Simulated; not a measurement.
# InSe: band edges against volume, part 2 of 4

Wanted: the band edges of InSe over a range of volumes. The cell was relaxed beforehand at this level; its volume lies 5.0 % under that of the starting entry.

DFT LDA, scalar-relativistic, plane waves, PAW.

So far, gap on the ground-state mesh (eV): step 2 (tight relaxation) 0.197.

The database entry behind the starting cell differs from later determinations by our own check (c about 1.5 % long), so it need not match the best structure at ambient conditions.

### 5. Effective masses, V/V0 1.06

The curvature is taken from levels at small steps around each extremum, in 13 directions and at two step lengths.

Input file input.yaml:

```yaml
crystal:
  lattice:
    - [2.0011239815, 1.1553496372, 8.4934670628]
    - [-2.0011239815, 1.1553496372, 8.4934670628]
    - [0.0, -2.3106987711, 8.4934671312]
  atoms:
    - { symbol: In, position: [0.998480864, -0.001519136, -0.001519136] }
    - { symbol: In, position: [0.8901842827, 0.8901842827, 0.8901842827] }
    - { symbol: Se, position: [0.3812486048, 0.3812486048, 0.3812486048] }
    - { symbol: Se, position: [0.1740862484, 0.1740862484, 0.1740862484] }
kpoints:
  mp_grid: { grid: [12, 12, 12] }
hamiltonian:
  xc: lda
scf:
  occupations: { method: gaussian, width: 0.01 }
  n_extra_bands: 10
output:
  eigenvalues: true
  eigenstates:
    kpoints:
      - [-0.5, -0.5, -0.5]
      - [-0.49745209, -0.50254791, -0.5]
      - [-0.498528963, -0.498528963, -0.502942073]
      - [-0.489185782, -0.489185782, -0.489185782]
      - [-0.497158175, -0.500761464, -0.50208036]
      - [-0.499238536, -0.502841825, -0.49791964]
      - [-0.490551548, -0.494154838, -0.492353193]
      - [-0.505845162, -0.509448452, -0.507646807]
      [... 204 more points cut here ...]
checkpoint:
  read: start.run
  write: ck
  compress: false
  write_wavefunctions: false
  write_every: 100000
```

Launch:

```
> dft run input.yaml --threads 4 --pin off --max-ram 8192MiB --backend cpu --events-out ev --progress --plain --runs-dir out
```

Numbers of over 12 decimals in the logs are rounded to 6 here.

Log:

```text
[...]
Crystal: 4 atoms, lattice volume = 117.821 Å³
Basis set: ecut = 420 eV, 2321 PW (Γ), FFT grids on a1−a3, a2−a3, a3
Bands: 39, of which v1, the nominal top of the filled ones, is band 29 counted from 1 (28 counted from 0)
Symmetry: 6 space group operations
[...]
k-points: 189 of 1728 (time reversal used)
[...]
SCF iter   2: F=-21682.725984 eV  HF=-21682.725984 eV  |F-HF|=5.09e-11  |Δ(HF+E_count)|=   1.79e-8  Δρ=1.87e-7  dr2=5.24e-11  ethr=1.00e-12  ⟨swp⟩=6.3  Hψ=28754  notcnv=0
SCF 1 converged in 2 iterations: F = -21682.725984 eV  dr2 = 5.24e-11
[...]
SCF converged after 2 iterations
Free energy (F): -21682.725984 eV
[...]
Internal energy: -21682.725984 eV  (E = F + TS)
E sigma→0 (E₀):  -21682.725984 eV
Fermi energy:    6.977595 eV
[...]
--- Band table (eV; the first three rows and the last of 189) ---
  k-point 0: bands = [... 25 lower, 5.5817, 5.5817, 5.6270, 5.6270, 8.3322, 8.7834, 11.1027, 11.1027, ... 6 higher]
  k-point 1: bands = [... 25 lower, 5.3452, 5.4853, 5.5502, 5.6927, 8.5664, 9.1801, 10.6858, 11.1814, ... 6 higher]
  k-point 2: bands = [... 25 lower, 4.9756, 5.2553, 5.3392, 5.8039, 8.8892, 9.4384, 10.4484, 11.3524, ... 6 higher]
  k-point 188: bands = [... 25 lower, 5.5013, 5.7133, 5.7133, 6.8257, 7.1295, 8.8272, 11.0341, 11.0341, ... 6 higher]
```

It took 37 s on 4 threads of Arm Neoverse V1, shared host; peak memory 0.84 GiB.

This step gave:

* gap: 0.3038 eV
* least direct gap at the extrema: 0.3038 eV

Principal masses from central differences at 0.008 and 0.03 1/Å; none where several bands meet, where no mass tensor could be fitted or where the gap at the point is too small for a parabola. Band extrema:

```csv
band,point,k1,k2,k3,valleys in the zone,degeneracy,E - E_VBM (eV),direct gap there (eV),m1 (m_e),m2 (m_e),m3 (m_e),DOS mass of one valley (m_e),conductivity mass (m_e),non-parabolicity (1/eV)
conduction,T,-0.5,-0.5,-0.5,1,1,0.3038,0.3038,0.0386,0.106,0.106,0.0758,0.0671,1.8
conduction,F,0,-0.5,-0.5,3,1,1.166,2.714,0.251,0.253,0.954,0.393,0.334,-
conduction,L,0,0,-0.5,3,1,1.172,2.874,0.239,0.307,1.86,0.514,0.376,-
valence,T,-0.5,-0.5,-0.5,1,1,0,0.3038,0.0373,2.07,2.07,0.543,0.108,4.6
```

Cartesian directions of the cell. Directional masses, by row:

```csv
band,point,branch from the edge,offset from the edge (eV),m along 100 (m_e),m along 010 (m_e),m along 001 (m_e),m along 110 (m_e),m along 101 (m_e),m along 011 (m_e),m along 111 (m_e)
conduction,T,1,0,0.106,0.107,0.0387,0.107,0.0566,0.0566,0.0669
conduction,F,1,0,0.436,0.294,0.304,0.528,0.258,0.252,0.286
conduction,L,1,0,0.239,1.08,0.349,0.39,0.283,0.351,0.303
valence,T,1,0,2.19,2.19,0.0374,2.19,0.0731,0.0731,0.108
```

The band alignment (eV, zero at the valence-band maximum):

```csv
,energy (eV)
conduction T,0.30
conduction F,1.17
conduction L,1.17
valence T,0.00
```

At V/V0 = 1.06 the gap is 0.30 eV, from T to T.

### 6. Another volume, V/V0 1.03

The next volume of the series.

The cell differs from the one that the last finished run ended in (a 8.802 → 8.531 Å, b 8.802 → 8.531 Å, c 8.802 → 8.531 Å, α 26.3 → 27.2°, β 26.3 → 27.2°, γ 26.3 → 27.2°).

Input file input.yaml:

```yaml
crystal:
  lattice:
    - [2.0063294322, 1.158355, 8.2103159732]
    - [-2.0063294322, 1.158355, 8.2103159732]
    - [0.0, -2.3167095133, 8.2103160419]
  atoms:
    - { symbol: In, position: [1.0005292753, 0.0005292753, 0.0005292753] }
    - { symbol: In, position: [0.8881011575, 0.8881011575, 0.8881011575] }
    - { symbol: Se, position: [0.3858522647, 0.3858522647, 0.3858522647] }
    - { symbol: Se, position: [0.1695173024, 0.1695173024, 0.1695173024] }
kpoints:
  mp_grid: { grid: [12, 12, 12] }
hamiltonian:
  xc: lda
scf:
  occupations: { method: gaussian, width: 0.02 }
output:
  forces: true
  stress: true
  eigenvalues: true
relax:
  adjacent_minimum: "off"
  f_tol: 0.001
  max_steps: 60
  cell: { stress_tol: 0.02, fix: [volume] }
```

Log:

```text
[...]
Crystal: 4 atoms, lattice volume = 114.487 Å³
Basis set: ecut = 420 eV, 2265 PW (Γ), FFT grids on a1−a3, a2−a3, a3
Bands: 35, of which v1, the nominal top of the filled ones, is band 29 counted from 1 (28 counted from 0)
Symmetry: 6 space group operations
[...]
k-points: 189 of 1728 (time reversal used)
[...]
cell:  # Å, volume = 114.4867 Å³
    - [1.996361, 1.152600, 8.292512]
    - [-1.996361, 1.152600, 8.292512]
    - [0, -2.305199, 8.292512]
  atoms:
    - { symbol: In, position: [0.999665, -0.000335114, -0.000335114] }
    - { symbol: In, position: [0.888988, 0.888988, 0.888988] }
    - { symbol: Se, position: [0.383736, 0.383736, 0.383736] }
    - { symbol: Se, position: [0.171611, 0.171611, 0.171611] }
[key lines of the parts left out:]
SCF converged after 6 iterations
Free energy (F): -21682.744953 eV
Fermi energy:    7.386115 eV
P = ⅓ Tr σ = -0.7009 GPa (-7.009 kbar)
```

Elapsed: 2.1 min, on 4 threads; peak memory 0.83 GiB.

Step by step:

```csv
step,energy less that of the first step (eV),largest force component (eV/Å),pressure (GPa),volume (Å³)
1,0.0000,0.2097,-1.56,114.49
2,0.0117,0.3085,0.43,114.49
3,-0.0086,0.0054,-0.78,114.49
4,-0.0089,0.0044,-0.71,114.49
5,-0.0089,0.0002,-0.70,114.49
6*,-0.0089,0.0002,-0.70,114.49
```

Relaxation steps marked * repeat the geometry before them on a plane-wave basis chosen anew for their cell, so energy and pressure can jump there. Relaxation step 2 was tried and not accepted.

The run keeps the 6 symmetry operations that it works with, so distortions that break them were not tested.

```csv
"conventional cell, symmetrised",before,after,change
a (Å),4.013,3.993,-0.5 %
b (Å),4.013,3.993,-0.5 %
c (Å),24.631,24.878,+1.0 %
volume (Å³/atom),28.62,28.62,-0.0 %
```

The atoms that moved most (Å, as changes of fractional coordinates times the final cell):

```csv
atom,dx,dy,dz,length
Se3,0.000,0.000,-0.053,0.053
Se4,0.000,0.000,0.052,0.052
In2,0.000,0.000,0.022,0.022
In1,0.000,0.000,-0.022,0.022
```

The relaxed structure:

```cif
data_structure
_symmetry_space_group_name_H-M 'P 1'
_symmetry_Int_Tables_number 1
_cell_length_a 8.6070
_cell_length_b 8.6070
_cell_length_c 8.6070
_cell_angle_alpha 26.823
_cell_angle_beta 26.823
_cell_angle_gamma 26.823
_cell_volume 114.49
loop_
_atom_site_label
_atom_site_type_symbol
_atom_site_fract_x
_atom_site_fract_y
_atom_site_fract_z
_atom_site_occupancy
In1 In 0.99966 0.99966 0.99966 1
In2 In 0.88899 0.88899 0.88899 1
Se3 Se 0.38374 0.38374 0.38374 1
Se4 Se 0.17161 0.17161 0.17161 1
```

The relaxation ends with a largest force component of 1.9e-4 eV/Å.

### 7. Bands over the whole zone, band mesh 12×12×12, V/V0 1.03

Input file input.yaml:

```yaml
crystal:
  lattice:
    - [1.99636118, 1.1525998286, 8.2925123511]
    - [-1.99636118, 1.1525998286, 8.2925123511]
    - [0.0, -2.3051991655, 8.2925124194]
  atoms:
    - { symbol: In, position: [0.9996648864, -0.0003351136, -0.0003351136] }
    - { symbol: In, position: [0.8889878406, 0.8889878406, 0.8889878406] }
    - { symbol: Se, position: [0.38373628, 0.38373628, 0.38373628] }
    - { symbol: Se, position: [0.1716109929, 0.1716109929, 0.1716109929] }
kpoints:
  mp_grid: { grid: [12, 12, 12] }
  band_path:
    path:
      - [[0.0, 0.0, 0.0], [-0.5, -0.5, -0.5], [-0.5, -0.179546, -0.820454]]
      - [[-0.179546, 0.179546, -0.5], [0.0, 0.0, -0.5], [0.0, 0.0, 0.0], [0.0, 0.339773, -0.339773]]
      - [[-0.339773, 0.0, -0.660227], [-0.5, 0.0, -0.5], [0.0, 0.0, 0.0]]
    npoints: 8
hamiltonian:
  xc: lda
scf:
  occupations: { method: gaussian, width: 0.01 }
  n_extra_bands: 10
output:
  eigenvalues: true
  boltztrap: { nscf_kmesh: [12, 12, 12] }
checkpoint:
  read: start.run
  write: ck
  compress: false
  write_wavefunctions: false
  write_every: 100000
```

Log:

```text
[...]
Crystal: 4 atoms, lattice volume = 114.487 Å³
Basis set: ecut = 420 eV, 2265 PW (Γ), FFT grids on a1−a3, a2−a3, a3
Bands: 39, of which v1, the nominal top of the filled ones, is band 29 counted from 1 (28 counted from 0)
Symmetry: 6 space group operations
[...]
k-points: 189 of 1728 (time reversal used)
[...]
--- Band table (eV; the first three rows and the last of 189) ---
  k-point 0: bands = [... 25 lower, 5.9057, 5.9057, 6.0105, 6.0105, 8.8600, 9.1863, 11.4862, 11.4862, ... 6 higher]
  k-point 1: bands = [... 25 lower, 5.7088, 5.8077, 5.9339, 6.0425, 9.0562, 9.5844, 11.0702, 11.5631, ... 6 higher]
  k-point 2: bands = [... 25 lower, 5.3998, 5.5725, 5.7244, 6.1533, 9.3112, 9.8262, 10.8469, 11.7160, ... 6 higher]
  k-point 188: bands = [... 25 lower, 5.8266, 6.0981, 6.0981, 7.2816, 7.4907, 9.2342, 11.3927, 11.3927, ... 6 higher]
[key lines of the parts left out:]
SCF converged after 2 iterations
Free energy (F): -21682.744953 eV
Fermi energy:    7.386115 eV
```

Elapsed: 35 s, on 4 threads; peak memory 0.83 GiB.

### 8. Curvature at the band edges, V/V0 1.03

input.yaml, the sections that differ from step 7:

```yaml
kpoints:
  mp_grid: { grid: [12, 12, 12] }
output:
  eigenvalues: true
  eigenstates:
    kpoints:
      - [-0.5, -0.5, -0.5]
      - [-0.497458154, -0.502541846, -0.5]
      - [-0.498532464, -0.498532464, -0.502935071]
      - [-0.489441645, -0.489441645, -0.489441645]
      - [-0.497164939, -0.500759652, -0.502075408]
      - [-0.499240348, -0.502835061, -0.497924592]
      - [-0.490736759, -0.494331472, -0.492534116]
      - [-0.505668528, -0.509263241, -0.507465884]
      [... 204 more points cut here ...]
# crystal, hamiltonian, scf, checkpoint: as in step 7
```

Log:

```text
[...]
Crystal: 4 atoms, lattice volume = 114.487 Å³
Basis set: ecut = 420 eV, 2265 PW (Γ), FFT grids on a1−a3, a2−a3, a3
Bands: 39, of which v1, the nominal top of the filled ones, is band 29 counted from 1 (28 counted from 0)
Symmetry: 6 space group operations
[...]
k-points: 189 of 1728 (time reversal used)
[...]
--- Band table (eV; the first three rows and the last of 189) ---
  k-point 0: bands = [... 25 lower, 5.9057, 5.9057, 6.0105, 6.0105, 8.8600, 9.1863, 11.4862, 11.4862, ... 6 higher]
  k-point 1: bands = [... 25 lower, 5.7088, 5.8077, 5.9339, 6.0425, 9.0562, 9.5844, 11.0702, 11.5631, ... 6 higher]
  k-point 2: bands = [... 25 lower, 5.3998, 5.5725, 5.7244, 6.1533, 9.3112, 9.8262, 10.8469, 11.7160, ... 6 higher]
  k-point 188: bands = [... 25 lower, 5.8266, 6.0981, 6.0981, 7.2816, 7.4907, 9.2342, 11.3927, 11.3927, ... 6 higher]
[key lines of the parts left out:]
SCF converged after 2 iterations
Free energy (F): -21682.744953 eV
Fermi energy:    7.386115 eV
```

Wall time 35 s (4 threads); peak memory 0.83 GiB.

Principal masses from central differences at 0.008 and 0.03 1/Å; none where several bands meet, where no mass tensor could be fitted or where the gap at the point is too small for a parabola. Band extrema:

```csv
band,point,k1,k2,k3,valleys in the zone,degeneracy,E - E_VBM (eV),direct gap there (eV),m1 (m_e),m2 (m_e),m3 (m_e),DOS mass of one valley (m_e),conductivity mass (m_e),non-parabolicity (1/eV)
conduction,T,-0.5,-0.5,-0.5,1,1,0.2091,0.2091,0.025,0.102,0.102,0.064,0.0504,2.5
conduction,F,0,-0.5,-0.5,3,1,1.013,2.626,0.213,0.247,0.919,0.364,0.305,-
conduction,L,0,0,-0.5,3,1,1.023,2.792,0.229,0.272,1.67,0.47,0.347,-
valence,T,-0.5,-0.5,-0.5,1,1,0,0.2091,0.0245,3.11,3.11,0.619,0.0724,6
```

At V/V0 = 1.03 the gap is 0.21 eV, from T to T, against 0.30 eV (T to T) at 1.06.

### 9. Another volume, V/V0 0.97

The next volume of the series.

The cell differs from the one that the last finished run ended in (a 8.607 → 8.362 Å, b 8.607 → 8.362 Å, c 8.607 → 8.362 Å, α 26.8 → 27.2°, β 26.8 → 27.2°, γ 26.8 → 27.2°).

Input file input.yaml:

```yaml
crystal:
  lattice:
    - [1.9665896417, 1.135411218, 8.047692512]
    - [-1.9665896417, 1.135411218, 8.047692512]
    - [0.0, -2.2708219591, 8.0476925793]
  atoms:
    - { symbol: In, position: [1.0005292753, 0.0005292753, 0.0005292753] }
    - { symbol: In, position: [0.8881011575, 0.8881011575, 0.8881011575] }
    - { symbol: Se, position: [0.3858522647, 0.3858522647, 0.3858522647] }
    - { symbol: Se, position: [0.1695173024, 0.1695173024, 0.1695173024] }
kpoints:
  mp_grid: { grid: [12, 12, 12] }
hamiltonian:
  xc: lda
scf:
  occupations: { method: gaussian, width: 0.02 }
output:
  forces: true
  stress: true
  eigenvalues: true
relax:
  adjacent_minimum: "off"
  f_tol: 0.001
  max_steps: 60
  cell: { stress_tol: 0.02, fix: [volume] }
```

Log:

```text
[...]
Crystal: 4 atoms, lattice volume = 107.818 Å³
Basis set: ecut = 420 eV, 2121 PW (Γ), FFT grids on a1−a3, a2−a3, a3
Bands: 35, of which v1, the nominal top of the filled ones, is band 29 counted from 1 (28 counted from 0)
Symmetry: 6 space group operations
[...]
k-points: 189 of 1728 (time reversal used)
[...]
cell:  # Å, volume = 107.8176 Å³
    - [1.973072, 1.139154, 7.994900]
    - [-1.973072, 1.139154, 7.994900]
    - [7.023716540737309e-19, -2.278307, 7.994900]
  atoms:
    - { symbol: In, position: [1.001137, 0.00113657, 0.00113657] }
    - { symbol: In, position: [0.887461, 0.887461, 0.887461] }
    - { symbol: Se, position: [0.387676, 0.387676, 0.387676] }
    - { symbol: Se, position: [0.167726, 0.167726, 0.167726] }
[key lines of the parts left out:]
SCF converged after 5 iterations
Free energy (F): -21682.742677 eV
Fermi energy:    8.266197 eV
P = ⅓ Tr σ = 1.0234 GPa (10.234 kbar)
```

The job ended after 1.9 min (4 threads; peak memory 0.81 GiB; 7.5 min of CPU time).

Step by step:

```csv
step,energy less that of the first step (eV),largest force component (eV/Å),pressure (GPa),volume (Å³)
1,0.0000,0.2352,1.85,107.82
2,0.0080,0.2989,0.11,107.82
3,-0.0086,0.0219,1.03,107.82
4,-0.0087,0.0061,1.03,107.82
5,-0.0087,0.0001,1.02,107.82
6*,-0.0087,0.0001,1.02,107.82
```

Relaxation steps marked * repeat the geometry before them on a plane-wave basis chosen anew for their cell, so energy and pressure can jump there. Relaxation step 2 was tried and not accepted.

Forces are held to the 6 operations that the run works with; a distortion that breaks them can't arise in this run.

```csv
"conventional cell, symmetrised",before,after,change
a (Å),3.933,3.946,+0.3 %
b (Å),3.933,3.946,+0.3 %
c (Å),24.143,23.985,-0.7 %
volume (Å³/atom),26.95,26.95,-0.0 %
```

The atoms that moved most (Å, as changes of fractional coordinates times the final cell):

```csv
atom,dx,dy,dz,length
Se3,0.000,0.000,0.044,0.044
Se4,0.000,0.000,-0.043,0.043
In2,0.000,0.000,-0.015,0.015
In1,0.000,0.000,0.015,0.015
```

The relaxation ends with a largest force component of 5.9e-5 eV/Å.

### 10. Band mesh and path, band mesh 12×12×12, V/V0 0.97

Input file input.yaml:

```yaml
crystal:
  lattice:
    - [1.9730719067, 1.1391537544, 7.9949001319]
    - [-1.9730719067, 1.1391537544, 7.9949001319]
    - [0.0, -2.2783070349, 7.9949001994]
  atoms:
    - { symbol: In, position: [1.0011365673, 0.0011365673, 0.0011365673] }
    - { symbol: In, position: [0.8874610725, 0.8874610725, 0.8874610725] }
    - { symbol: Se, position: [0.3876759717, 0.3876759717, 0.3876759717] }
    - { symbol: Se, position: [0.1677263884, 0.1677263884, 0.1677263884] }
kpoints:
  mp_grid: { grid: [12, 12, 12] }
  band_path:
    path:
      - [[0.0, 0.0, 0.0], [-0.5, -0.5, -0.5], [-0.5, -0.18020132, -0.81979868]]
      - [[-0.18020132, 0.18020132, -0.5], [0.0, 0.0, -0.5], [0.0, 0.0, 0.0], [0.0, 0.34010066, -0.34010066]]
      - [[-0.34010066, 0.0, -0.65989934], [-0.5, 0.0, -0.5], [0.0, 0.0, 0.0]]
    npoints: 8
hamiltonian:
  xc: lda
scf:
  occupations: { method: gaussian, width: 0.01 }
  n_extra_bands: 10
output:
  eigenvalues: true
  boltztrap: { nscf_kmesh: [12, 12, 12] }
checkpoint:
  read: start.run
  write: ck
  compress: false
  write_wavefunctions: false
  write_every: 100000
```

Log:

```text
[...]
Crystal: 4 atoms, lattice volume = 107.818 Å³
Basis set: ecut = 420 eV, 2121 PW (Γ), FFT grids on a1−a3, a2−a3, a3
Bands: 39, of which v1, the nominal top of the filled ones, is band 29 counted from 1 (28 counted from 0)
Symmetry: 6 space group operations
[...]
k-points: 189 of 1728 (time reversal used)
[...]
--- Band table (eV; the first three rows and the last of 189) ---
  k-point 0: bands = [... 25 lower, 6.6288, 6.6288, 6.8711, 6.8711, 10.0114, 10.1511, 12.3760, 12.3760, ... 6 higher]
  k-point 1: bands = [... 25 lower, 6.4841, 6.5217, 6.7970, 6.8225, 10.1603, 10.5436, 11.9487, 12.4469, ... 6 higher]
  k-point 2: bands = [... 25 lower, 6.2511, 6.2670, 6.5894, 6.9203, 10.2811, 10.7143, 11.7795, 12.4745, ... 6 higher]
  k-point 188: bands = [... 25 lower, 6.5516, 6.9622, 6.9622, 8.1435, 8.3889, 10.2260, 12.2308, 12.2308, ... 6 higher]
[key lines of the parts left out:]
SCF converged after 2 iterations
Free energy (F): -21682.742677 eV
Fermi energy:    8.266199 eV
```

The job ended after 35 s (4 threads; peak memory 0.8 GiB).

[end of part 2 of 4]

[Launcher and loader lines and one remark on files are left out of these logs.]

[Logs are printed without paths, hosts, clocks, repeated set-up lines and the standing remarks that a program may print on its own settings, such as how far it seeks lower states.]

[Hosts, paths, dates, database ids (printed as entryN), source tags and the programs' standing remarks are cut or masked in the printed files.]
